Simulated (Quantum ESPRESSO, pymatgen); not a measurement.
## LiTaO3: is the PBE cell converged?

A determination of LiTaO3 (doi:10.1107/S010876819600777X, 1997; from the Crystallography Open Database) has the symmetry R3c by its coordinates and, in the standard setting, a = 5.1540 Å, c = 13.7830 Å, at 293 K. Of 1 other database entry left by a screen for date, conditions and known doubts (one for each paper, copies merged, outliers from papers on other subjects dropped), 1 agrees within 0.3 % on the edges; its volume differs by less than 0.1 %. The calculations give a static lattice, without the thermal and zero-point expansion that the measured cell holds, so a cell somewhat smaller than measured can be the better one. The base settings aren't converged: a higher cutoff moves the PBE volume by +0.5 %. Before PBE is judged against this, how far do numerical settings move its result?

Main program and level: Quantum ESPRESSO 7.5; plane-wave DFT, scalar-relativistic, without spin-orbit coupling; levels PBE, program as each step says.

## (1) The starting structure

It takes space group R3c (No. 161, trigonal). Conventional cell: a = 5.154 Å, b = 5.154 Å, c = 13.783 Å, α = 90.00°, β = 90.00°, γ = 120.00°. Nearest to Li lie 6 O at 2.04 to 2.31 Å. Ta has 6 O at 1.91 to 2.07 Å nearest. Nearest to O lie 2 Ta at 1.91 to 2.07 Å and 2 Li at 2.04 to 2.31 Å. Farther neighbours and most contacts between anions are not listed.

## (2) PBE, the base run (Quantum ESPRESSO, GBRV 1.5 ultrasoft)

The work starts with PBE at the base settings of this series. The cutoff is 544 eV.

pw.in

```
&control
  calculation = 'vc-relax'
  pseudo_dir = './'
  outdir = './tmp'
  disk_io = 'none'
  tstress = .true.
  tprnfor = .true.
  forc_conv_thr = 3.89e-04
  etot_conv_thr = 1.0e-4
  nstep = 60
/
&system
  ibrav = 0
  nat = 10
  ntyp = 3
  ecutwfc = 40
  ecutrho = 240
  occupations = 'smearing'
  smearing = 'fd'
  degauss = 0.00367
/
&electrons
  conv_thr = 5.0e-08
  mixing_beta = 0.4
  electron_maxstep = 120
/
&ions
/
&cell
  press_conv_thr = 0.15
/
ATOMIC_SPECIES
  Li 6.940 li_pbe_v1.4.uspp.F.UPF
  Ta 180.948 ta_pbe_v1.uspp.F.UPF
  O 15.999 o_pbe_v1.2.uspp.F.UPF
CELL_PARAMETERS angstrom
  2.57700000 1.48783164 4.59433333
  -2.57700000 1.48783164 4.59433333
  0.00000000 -2.97566329 4.59433333
ATOMIC_POSITIONS crystal
  Li 0.28080000 0.28080000 0.28080000
  Li 0.78080000 0.78080000 0.78080000
  Ta 0.00090000 0.00090000 0.00090000
  Ta 0.50090000 0.50090000 0.50090000
  O 0.11927000 0.36370000 0.72643000
  O 0.72643000 0.11927000 0.36370000
  O 0.36370000 0.72643000 0.11927000
  O 0.22643000 0.86370000 0.61927000
  O 0.86370000 0.61927000 0.22643000
  O 0.61927000 0.22643000 0.86370000
K_POINTS automatic
  6 6 6 0 0 0
```

Command:

```console
$ OMP_NUM_THREADS=1 mpirun -n 4 pw.x -nk 4 -in pw.in > pw.x.log
```

What it wrote:

```text
Program PWSCF v.7.5 starts

     This program is part of the open-source Quantum ESPRESSO suite
     for quantum simulation of materials; please cite
         "P. Giannozzi et al., J. Phys.:Condens. Matter 21 395502 (2009);
         "P. Giannozzi et al., J. Phys.:Condens. Matter 29 465901 (2017);
         "P. Giannozzi et al., J. Chem. Phys. 152 154105 (2020);
          URL
     in publications or presentations arising from this work. More details at

     Parallel version (MPI & OpenMP), running on       4 processor cores
     Number of MPI processes:                 4
     Threads/MPI process:                     1

     MPI processes distributed on     1 nodes
     9869 MiB available memory on the printing compute node when the environment starts

     Current dimensions of program PWSCF are:
     Max number of different atomic species (ntypx) = 10
     Max number of k-points (npk) =  40000
     Max angular momentum in pseudopotentials (lmaxx) =  4
     Message from routine setup:
     using ibrav=0 with symmetry is DISCOURAGED, use correct ibrav instead

     K-points division:     npool     =       4
     Subspace diagonalization in iterative solution of the eigenvalue problem:
     a serial algorithm will be used

     G-vector sticks info
     --------------------
     sticks:   dense  smooth     PW     G-vecs:    dense   smooth      PW
     Sum        1697    1127    343                44809    24377    4081

     Using Slab Decomposition

     bravais-lattice index     =            0
     lattice parameter (alat)  =      10.3440  a.u.
     unit-cell volume          =     713.2447 (a.u.)^3
     number of atoms/cell      =           10
     number of atomic types    =            3
     number of electrons       =        68.00
     number of Kohn-Sham states=           41
     kinetic-energy cutoff     =      40.0000  Ry
     charge density cutoff     =     240.0000  Ry
     scf convergence threshold =      5.0E-08
     mixing beta               =       0.4000
     number of iterations used =            8  plain     mixing
     energy convergence thresh.=      1.0E-04
     force convergence thresh. =      3.9E-04
     press convergence thresh. =      1.5E-01
     Exchange-correlation= SLA  PW   PBE  PBE
                           (   1   4   3   4   0   0   0)
     nstep                     =           60

     celldm(1)=  10.343980  celldm(2)=   0.000000  celldm(3)=   0.000000
     celldm(4)=   0.000000  celldm(5)=   0.000000  celldm(6)=   0.000000

     crystal axes: (cart. coord. in units of alat)
               a(1) = (   0.470788   0.271810   0.839332 )
               a(2) = (  -0.470788   0.271810   0.839332 )
               a(3) = (   0.000000  -0.543619   0.839332 )

     reciprocal axes: (cart. coord. in units 2 pi/alat)
               b(1) = (  1.062049  0.613174  0.397141 )
               b(2) = ( -1.062049  0.613174  0.397141 )
               b(3) = (  0.000000 -1.226348  0.397141 )

     PseudoPot. # 1 for Li read from file:
     ./li_pbe_v1.4.uspp.F.UPF
     Pseudo is Ultrasoft, Zval =  3.0
     Generated by new atomic code, or converted to UPF format
     Using radial grid of  751 points,  5 beta functions with:
                l(1) =   0
                l(2) =   0
                l(3) =   0
                l(4) =   1
                l(5) =   1
     Q(r) pseudized with 10 coefficients,  rinner =    1.150   1.150   1.150

     PseudoPot. # 2 for Ta read from file:
     ./ta_pbe_v1.uspp.F.UPF
     Pseudo is Ultrasoft + core correction, Zval = 13.0
     Generated by new atomic code, or converted to UPF format
     Using radial grid of  921 points,  7 beta functions with:
                l(1) =   0
                l(2) =   0
                l(3) =   1
                l(4) =   1
                l(5) =   2
[...]
Q(r) pseudized with  6 coefficients,  rinner =    1.300   1.300   1.300
                                                       1.300   1.300   1.300
                                                       1.300

     PseudoPot. # 3 for O  read from file:
     ./o_pbe_v1.2.uspp.F.UPF
     Pseudo is Ultrasoft + core correction, Zval =  6.0
     Generated by new atomic code, or converted to UPF format
     Using radial grid of  737 points,  5 beta functions with:
[...]
Q(r) pseudized with  8 coefficients,  rinner =    0.900   0.900   0.900
                                                       0.900   0.900

     atomic species   valence    mass     pseudopotential
     Li                3.00     6.94000     Li( 1.00)
     Ta               13.00   180.94800     Ta( 1.00)
     O                 6.00    15.99900     O ( 1.00)

      6 Sym. Ops. (no inversion) found ( 3 have fractional translation)

   Cartesian axes

     site n.     atom                  positions (alat units)
         1        Li     tau(   1) = (  -0.0000000  -0.0000000   0.7070531  )
         2        Li     tau(   2) = (   0.0000000  -0.0000000   1.9660509  )
         3        Ta     tau(   3) = (   0.0000000  -0.0000000   0.0022662  )
         4        Ta     tau(   4) = (   0.0000000  -0.0000000   1.2612639  )
         5        O      tau(   5) = (  -0.1150748  -0.2636255   1.0150879  )
[...]
Q(r) pseudized with  6 coefficients,  rinner =    1.300   1.300   1.300
                                                       1.300   1.300   1.300
                                                       1.300

     PseudoPot. # 3 for O  read from file:
     ./o_pbe_v1.2.uspp.F.UPF
     Pseudo is Ultrasoft + core correction, Zval =  6.0
     Generated by new atomic code, or converted to UPF format
     Using radial grid of  737 points,  5 beta functions with:
                l(1) =   0
                l(2) =   0
                l(3) =   1
                l(4) =   1
                l(5) =   2
     Q(r) pseudized with  8 coefficients,  rinner =    0.900   0.900   0.900
                                                       0.900   0.900

     atomic species   valence    mass     pseudopotential
     Li                3.00     6.94000     Li( 1.00)
     Ta               13.00   180.94800     Ta( 1.00)
     O                 6.00    15.99900     O ( 1.00)

      6 Sym. Ops. (no inversion) found ( 3 have fractional translation)

   Cartesian axes

     site n.     atom                  positions (alat units)
         1        Li     tau(   1) = (  -0.0000000  -0.0000000   0.7165437  )
         2        Li     tau(   2) = (   0.0000000  -0.0000000   1.9865033  )
         3        Ta     tau(   3) = (   0.0000000  -0.0000000  -0.0006483  )
         4        Ta     tau(   4) = (  -0.0000000  -0.0000000   1.2693114  )
         5        O      tau(   5) = (  -0.1169060  -0.2654674   1.0237927  )
         6        O      tau(   6) = (   0.2883545   0.0314901   1.0237927  )
         7        O      tau(   7) = (  -0.1714485   0.2339772   1.0237927  )
         8        O      tau(   8) = (  -0.3020393  -0.0393911   1.4471126  )
         9        O      tau(   9) = (   0.1169060   0.2812692   1.4471126  )
        10        O      tau(  10) = (   0.1851333  -0.2418782   1.4471126  )

     number of k points=    32  Fermi-Dirac smearing, width (Ry)=  0.0037
     [... k-point list left out ...]

     Dense  grid:    45625 G-vectors     FFT dimensions: (  54,  54,  54)

     Smooth grid:    24821 G-vectors     FFT dimensions: (  48,  48,  48)

     Estimated max dynamical RAM per process >     138.02 MB

     Estimated total dynamical RAM >     518.67 MB

     Check: negative core charge=   -0.000003

     Initial potential from superposition of free atoms

     starting charge      67.0963, renormalised to      68.0000

[...]
Starting wfcs are   60 randomized atomic wfcs

[...]
per-process dynamical memory:    78.2 Mb

     Self-consistent Calculation

[...]
total energy              =    -507.61965405 Ry
[...]
iteration #  8     ecut=    40.00 Ry     beta= 0.40
     Davidson diagonalization with overlap
     ethr =  9.45E-08,  avg # of iterations =  2.0

[...]
total cpu time spent up to now is      584.9 secs

     total energy              =    -507.61966650 Ry
     estimated scf accuracy    <       0.00000362 Ry

     iteration #  9     ecut=    40.00 Ry     beta= 0.40
     Davidson diagonalization with overlap
     ethr =  5.33E-09,  avg # of iterations =  4.0

[...]
total cpu time spent up to now is      590.1 secs

     total energy              =    -507.61966760 Ry
     estimated scf accuracy    <       0.00000044 Ry

     iteration # 10     ecut=    40.00 Ry     beta= 0.40
     Davidson diagonalization with overlap
     ethr =  6.44E-10,  avg # of iterations =  2.7

     negative rho (up, down):  1.985E-01 0.000E+00

     total cpu time spent up to now is      595.1 secs

     total energy              =    -507.61966774 Ry
     estimated scf accuracy    <          5.6E-09 Ry

     iteration # 11     ecut=    40.00 Ry     beta= 0.40
     Davidson diagonalization with overlap
     ethr =  8.26E-12,  avg # of iterations =  4.6

     negative rho (up, down):  1.985E-01 0.000E+00

     total cpu time spent up to now is      601.2 secs

     total energy              =    -507.61966775 Ry
     estimated scf accuracy    <          1.9E-09 Ry

     iteration # 12     ecut=    40.00 Ry     beta= 0.40
     Davidson diagonalization with overlap
     ethr =  2.73E-12,  avg # of iterations =  2.0

     negative rho (up, down):  1.985E-01 0.000E+00

     total cpu time spent up to now is      605.8 secs

     End of self-consistent calculation
     [... eigenvalues left out ...]
     the Fermi energy is     9.6793 ev

!    total energy              =    -507.61966775 Ry
     estimated scf accuracy    <          3.2E-11 Ry
     smearing contrib. (-TS)   =      -0.00000000 Ry
     internal energy E=F+TS    =    -507.61966775 Ry

     The total energy is F=E-TS. E is the sum of the following terms:
     one-electron contribution =    -150.18345183 Ry
     hartree contribution      =     105.51818883 Ry
     xc contribution           =    -135.38749027 Ry
     ewald contribution        =    -327.56691448 Ry

     convergence has been achieved in  12 iterations

     negative rho (up, down):  1.985E-01 0.000E+00

     Forces acting on atoms (cartesian axes, Ry/au):

[...]
atom    6 type  3   force =    -0.00003573    0.00009897   -0.00000698
     atom    7 type  3   force =    -0.00006785   -0.00008043   -0.00000698
     atom    8 type  3   force =     0.00006785   -0.00008043   -0.00000698
     atom    9 type  3   force =    -0.00010358   -0.00001855   -0.00000698
     atom   10 type  3   force =     0.00003573    0.00009897   -0.00000698

     Total force =     0.000260     Total SCF correction =     0.000012

     Computing stress (Cartesian axis) and pressure

     negative rho (up, down):  1.985E-01 0.000E+00
          total   stress  (Ry/bohr**3)                   (kbar)     P=        0.65
   0.00000397  -0.00000000  -0.00000000            0.58       -0.00       -0.00
  -0.00000000   0.00000397   0.00000000           -0.00        0.58        0.00
  -0.00000000   0.00000000   0.00000531           -0.00        0.00        0.78

     Message from routine punch:
     Nothing written, as per user request (disk_io='none')

     [... timings left out ...]
=------------------------------------------------------------------------------=
   JOB DONE.
=------------------------------------------------------------------------------=
```

The job ended after 10 min (4 MPI ranks of Arm Neoverse N1, shared host; peak memory 0.72 GiB).

Step by step:

| step | energy less that of the first step (eV) | largest force (eV/Å) | volume (Å³) |
| --- | --- | --- | --- |
| 1 | 0.0000 | 0.3034 | 105.69 |
| 2 | -0.0374 | 0.1432 | 108.64 |
| 3 | -0.0428 | 0.0612 | 107.93 |
| 4 | -0.0434 | 0.0591 | 107.87 |
| 5 | -0.0438 | 0.0505 | 107.87 |
| 6 | -0.0442 | 0.0333 | 107.88 |
| 7 | -0.0444 | 0.0152 | 107.91 |
| 8 | -0.0444 | 0.0136 | 107.91 |
| 9 | -0.0445 | 0.0120 | 107.90 |
| 10 | -0.0445 | 0.0101 | 107.87 |
| 11 | -0.0445 | 0.0144 | 107.85 |
| 12 | -0.0446 | 0.0144 | 107.83 |
| 13 | -0.0446 | 0.0087 | 107.81 |
| 14 | -0.0446 | 0.0036 | 107.82 |
| 15 | -0.0446 | 0.0022 | 107.84 |
| 16 | -0.0548 | 0.0027 | 107.84 |

| conventional cell, symmetrised | before | after | change |
| --- | --- | --- | --- |
| a (Å) | 5.154 | 5.184 | +0.6 % |
| b (Å) | 5.154 | 5.184 | +0.6 % |
| c (Å) | 13.783 | 13.903 | +0.9 % |
| volume (Å³/atom) | 10.57 | 10.78 | +2.0 % |

The atoms that moved most (Å, as changes of fractional coordinates times the final cell):

| atom | dx | dy | dz | length |
| --- | --- | --- | --- | --- |
| Li1 | 0.000 | 0.000 | 0.018 | 0.018 |
| Li2 | 0.000 | 0.000 | 0.018 | 0.018 |
| Ta4 | 0.000 | 0.000 | -0.016 | 0.016 |
| Ta3 | 0.000 | 0.000 | -0.016 | 0.016 |
| O9 | 0.006 | -0.002 | -0.001 | 0.007 |
| O5 | -0.006 | -0.002 | -0.001 | 0.007 |
| O10 | -0.005 | -0.005 | -0.001 | 0.007 |
| O6 | 0.005 | -0.005 | -0.001 | 0.007 |

Final coordinates:

```
CELL_PARAMETERS angstrom
2.59178 1.49636 4.63434
-2.59178 1.49636 4.63434
0.00000 -2.99273 4.63434
ATOMIC_POSITIONS crystal
Li 0.28211 0.28211 0.28211
Li 0.78211 0.78211 0.78211
Ta 0.99974 0.99974 0.99974
Ta 0.49974 0.49974 0.49974
O 0.11778 0.36468 0.72678
O 0.72678 0.11778 0.36468
O 0.36468 0.72678 0.11778
O 0.22678 0.86468 0.61778
O 0.86468 0.61778 0.22678
O 0.61778 0.22678 0.86468
```

Quantum ESPRESSO ends a cell relaxation with one calculation on a basis chosen anew, whose energy isn't comparable with those of the walk. The program keeps the symmetry of the start, so no distortion to lower symmetry was tested.

Conventional cell: a = 5.1836 Å (+0.57 %), c = 13.9030 Å (+0.87 %); volume 10.784 Å³ an atom.

PBE: volume error +2.0 %.

## (3) PBE, k-mesh 3×3×3

This run takes the base input with another k-mesh, to see whether the cell has converged in Brillouin-zone sampling.

pw.in, as its differences from that of step 2:

```diff
@@ -51,2 +51,2 @@
 K_POINTS automatic
-  6 6 6 0 0 0
+  3 3 3 0 0 0
```

What it wrote:

```text
[banner, memory and clock lines left out]
Program PWSCF v.7.5 starts

          URL

     Message from routine setup:
     using ibrav=0 with symmetry is DISCOURAGED, use correct ibrav instead

     G-vector sticks info

     bravais-lattice index     =            0
     lattice parameter (alat)  =      10.3440  a.u.
     unit-cell volume          =     713.2447 (a.u.)^3
     number of atoms/cell      =           10
[...]
Computing stress (Cartesian axis) and pressure

     negative rho (up, down):  1.986E-01 0.000E+00
          total   stress  (Ry/bohr**3)                   (kbar)     P=        0.71
[...]
-0.00000000   0.00000413   0.00000000           -0.00        0.61        0.00
  -0.00000000   0.00000000   0.00000619           -0.00        0.00        0.91

     Message from routine punch:
     Nothing written, as per user request (disk_io='none')

     [... timings left out ...]
[key lines of the parts left out:]
!    total energy              =    -507.61932532 Ry
the Fermi energy is     9.2012 ev
convergence has been achieved in  12 iterations
```

It took 3.5 min on 4 MPI ranks; peak memory 0.66 GiB; 14 min of CPU time.

Conventional cell: a = 5.1828 Å (+0.56 %), c = 13.9066 Å (+0.90 %); volume 10.783 Å³ an atom.

PBE, k-mesh 3×3×3: volume error +2.0 %, against +2.0 % for PBE; the edges move by 0.03 % at most.

## (4) PBE, cutoff 735 eV

This run takes the base input with another plane-wave cutoff, for wavefunctions and density alike. Stress converges more slowly with the basis than energy does, so cells feel a low cutoff first.

pw.in, as its differences from that of step 3:

```diff
@@ -15,4 +15,4 @@
   ntyp = 3
-  ecutwfc = 40
-  ecutrho = 240
+  ecutwfc = 54
+  ecutrho = 324
   occupations = 'smearing'
@@ -51,2 +51,2 @@
 K_POINTS automatic
-  3 3 3 0 0 0
+  6 6 6 0 0 0
```

What it wrote:

```text
[banner, memory and clock lines left out]
Program PWSCF v.7.5 starts

          URL

     Message from routine setup:
     using ibrav=0 with symmetry is DISCOURAGED, use correct ibrav instead

     G-vector sticks info

     bravais-lattice index     =            0
     lattice parameter (alat)  =      10.3440  a.u.
     unit-cell volume          =     713.2447 (a.u.)^3
     number of atoms/cell      =           10
[...]
Computing stress (Cartesian axis) and pressure

     negative rho (up, down):  2.005E-01 0.000E+00
          total   stress  (Ry/bohr**3)                   (kbar)     P=        0.16
[...]
-0.00000000   0.00000071   0.00000000           -0.00        0.10        0.00
   0.00000000   0.00000000   0.00000194            0.00        0.00        0.29

     Message from routine punch:
     Nothing written, as per user request (disk_io='none')

     [... timings left out ...]
[key lines of the parts left out:]
!    total energy              =    -507.62930837 Ry
the Fermi energy is     9.5822 ev
convergence has been achieved in  12 iterations
```

Elapsed: 16 min, on 4 MPI ranks; peak memory 1 GiB; 63 min of CPU time.

Conventional cell: a = 5.1927 Å (+0.75 %), c = 13.9165 Å (+0.97 %); volume 10.833 Å³ an atom.

PBE, cutoff 735 eV: volume error +2.5 %, against +2.0 % for PBE; the edges move by 0.18 % at most.

[end of part 1 of 2]

[Logs are printed without paths, hosts, clocks, repeated set-up lines and the standing remarks that a program may print on its own settings, such as how far it seeks lower states.]

[Hosts, paths, dates, database ids (printed as entryN), source tags and the programs' standing remarks are cut or masked in the printed files.]

[Quantum ESPRESSO's closing line is left out.]
